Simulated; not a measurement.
# BN (P6_3/mmc): mode 11 against volume, fitted and tested on a withheld row

The database entry behind the starting cell differs from later determinations by our own check (about 0.3 % short, minor phase), so it need not match the best structure at ambient conditions.

System: BN (P6_3/mmc), 2 B and 2 N in the cell. From the study “Phonons of BN (P6_3/mmc) against volume”.

Method: DFT PBE+D3(BJ), scalar-relativistic, plane waves, PAW; PAW set soft_1. Settings shared by all rows: cutoff 420 eV, 12×12×4 k-mesh. These are harmonic frequencies at zero temperature: anharmonic shifts, linewidths and thermal expansion are left out. Only the zone centre was solved, so an instability at another wavevector cannot show here.

Without the LO-TO term; each mode is tracked from rest by its pattern, and modes that stay within 0.3 cm⁻¹ of each other stand once; shape and atoms are relaxed in each cell where symmetry leaves them free.

Computed values, one withheld:

| volume (Å³/atom) | mode 11 (cm⁻¹) |
| --- | --- |
| 8.0932 | 1375.77 |
| 8.2731 | 1370.28 |
| 8.4529 | 1365.46 |
| 8.6328 | 1361.29 |
| 8.8126 | 1357.67 |
| 8.9025 | 1355.95 |
| 8.9925 | 1354.56 |
| 9.1723 | ? |
| 9.3522 | 1349.77 |
| 9.532 | 1348.02 |

**Question.** Fit the rows given and predict the mode 11 at volume = 9.1723 Å³/atom.

**Law.** A mode obeys ln ω = const − γ ln V where its Grüneisen parameter γ is constant; over this range γ drifts, so a cubic in u = ln(V/8.9025) is fitted. In symbols, ln ω = c0 + c1 u + c2 u² + c3 u³, with mode 11 in cm⁻¹.

**Fit.** Least squares on 9 rows gives c0 = 7.21231, c1 = -0.11289, c2 = 0.3973 and c3 = -0.14652.

| volume (Å³/atom) | ln ω | computed | fit | computed − fit |
| --- | --- | --- | --- | --- |
| 8.0932 | 7.2268 | 1375.77 | 1375.820 | -0.050 |
| 8.2731 | 7.2228 | 1370.28 | 1370.295 | -0.015 |
| 8.4529 | 7.2192 | 1365.46 | 1365.461 | -0.001 |
| 8.6328 | 7.2162 | 1361.29 | 1361.256 | 0.034 |
| 8.8126 | 7.2135 | 1357.67 | 1357.631 | 0.039 |
| 8.9025 | 7.2123 | 1355.95 | 1356.021 | -0.071 |
| 8.9925 | 7.2112 | 1354.56 | 1354.536 | 0.024 |
| 9.3522 | 7.2077 | 1349.77 | 1349.776 | -0.006 |
| 9.532 | 7.2064 | 1348.02 | 1348.037 | -0.017 |

At u = 0 the slope gives γ = −c1 = 0.113, and γ changes by −2 c2 = -0.795 per unit of ln V.

**Prediction.** At volume = 9.1723 Å³/atom, the fit gives ln ω = 7.2093, so the law predicts 1351.932 cm⁻¹. The computed value is 1351.95 cm⁻¹, 0.018 above the prediction (under 0.1 % of it). The row lies between fitted rows, so this is an interpolation.

Wall times in the study that this comes from, which may hold more runs than are used here (PBE+D3(BJ), BN, 4 atoms, k-mesh 12×12×4, cutoff 420 eV), all on 4 threads of Intel Xeon Platinum 8259CL at 2.50GHz (Skylake/Cascade Lake), shared host:

| run | runs | wall time |
| --- | --- | --- |
| cell relaxation | 11 | 2.1 to 5.3 s each |
| DFPT phonons and Raman tensors | 1 | 1.9 min |
| DFPT phonons | 9 | 12 to 27 s each |

[Hosts, paths, dates, database ids (printed as entryN), source tags and the programs' standing remarks are cut or masked in the printed files.]
